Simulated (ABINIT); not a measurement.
PNO (Cc), treated twice.

It takes space group Cc (No. 9, monoclinic). Conventional cell: a = 6.556 Å, b = 6.572 Å, c = 4.620 Å, α = 90.00°, β = 130.96°, γ = 90.00°. Nearest to P lie 2 N at 1.55 Å and 2 O at 1.60 Å. N has 2 P at 1.55 Å nearest. O has 2 P at 1.60 Å nearest. Farther neighbours and most contacts between anions are not listed.

```xyz
6
Lattice="3.2780 -3.2861 0.0000 3.2780 3.2861 0.0000 -3.0286 0.0000 3.4889" Properties=species:S:1:pos:R:3 pbc="T T T"
P     2.4276   -2.3663    0.0006
P     0.9133    2.3663    1.7450
N     2.9331   -1.1841    0.8709
N     1.4188    1.1841    2.6154
O     0.6253   -2.8994    2.6173
O     2.1396    2.8994    0.8729
```

The cell and positions are those that the Materials Project relaxed with its own functionals (PBE, PBE+U or r2SCAN), kept fixed.

The first (ABINIT, G0W0 on LDA, norm-conserving files, 2×2×4 mesh, 65 bands, screening to 106.1 eV, Godby-Needs plasmon pole) moved the gap on the mesh from 5.02 eV to 7.19 eV.

Q: What gap does the second give (ABINIT, evGW on LDA, norm-conserving files, 2×2×4 mesh, 65 bands, screening to 106.1 eV, Godby-Needs plasmon pole, carried to self-consistency)?

8.00 eV, that is +0.81 eV from the first. Updating W too weakens the screening and widens the gap further.

The 2×2×4 mesh is coarse for this cell, which bears on the long-range parts of exchange and screening.

In the updated screening the q = 0 part is built from Kohn-Sham bands under a rigid shift, the other q from the quasiparticle levels.

Wall times in the study that this comes from, which may hold more runs than are used here (ABINIT, LDA, PNO, 6 atoms, cutoff 36 Ha), all on 4 MPI ranks of Arm Neoverse V1, shared host:

| run | k-mesh | bands | screening cutoff | frequencies | runs | wall time |
| --- | --- | --- | --- | --- | --- | --- |
| SCF | 6×6×6 | – | – | – | 1 | 91 s |
| states at fixed density | 2×2×4 | 71 | – | – | 1 | 29 s |
| screening | 2×2×4 | 65 | 3.9 Ha | plasmon pole | 1 | 16 s |
| G0W0 self-energy | 2×2×4 | 65 | 3.9 Ha | plasmon pole | 1 | 5.3 s |
| screening, one cycle | 2×2×4 | 65 | 3.9 Ha | plasmon pole | 6 | 9.4 to 10 s each |
| evGW self-energy, one cycle | 2×2×4 | 65 | 3.9 Ha | plasmon pole | 3 | 82 s each |

Each time is that of one step. Some steps read the files of earlier runs, which need not all be listed here.

[Paths, hosts, dates, memory and timing lines, banners, echoed tables and standing remarks are left out of the program output.]

[Logs are printed without paths, hosts, clocks, repeated set-up lines and the standing remarks that a program may print on its own settings, such as how far it seeks lower states.]

[Runs of the session that timed out or met a known fault of the program may be left out.]

[Hosts, paths, dates, database ids (printed as entryN), source tags and the programs' standing remarks are cut or masked in the printed files.]

[G0W0 gaps are taken among the corrected bands and points alone; a level outside them can change the order at an edge.]

[Where the unnamed code stands beside ABINIT at settings called matched, ABINIT's density can come from a denser mesh and the files from another edition; pairs whose starting gaps differed by over 0.03 eV were left out, so agreement reads better than it is.]
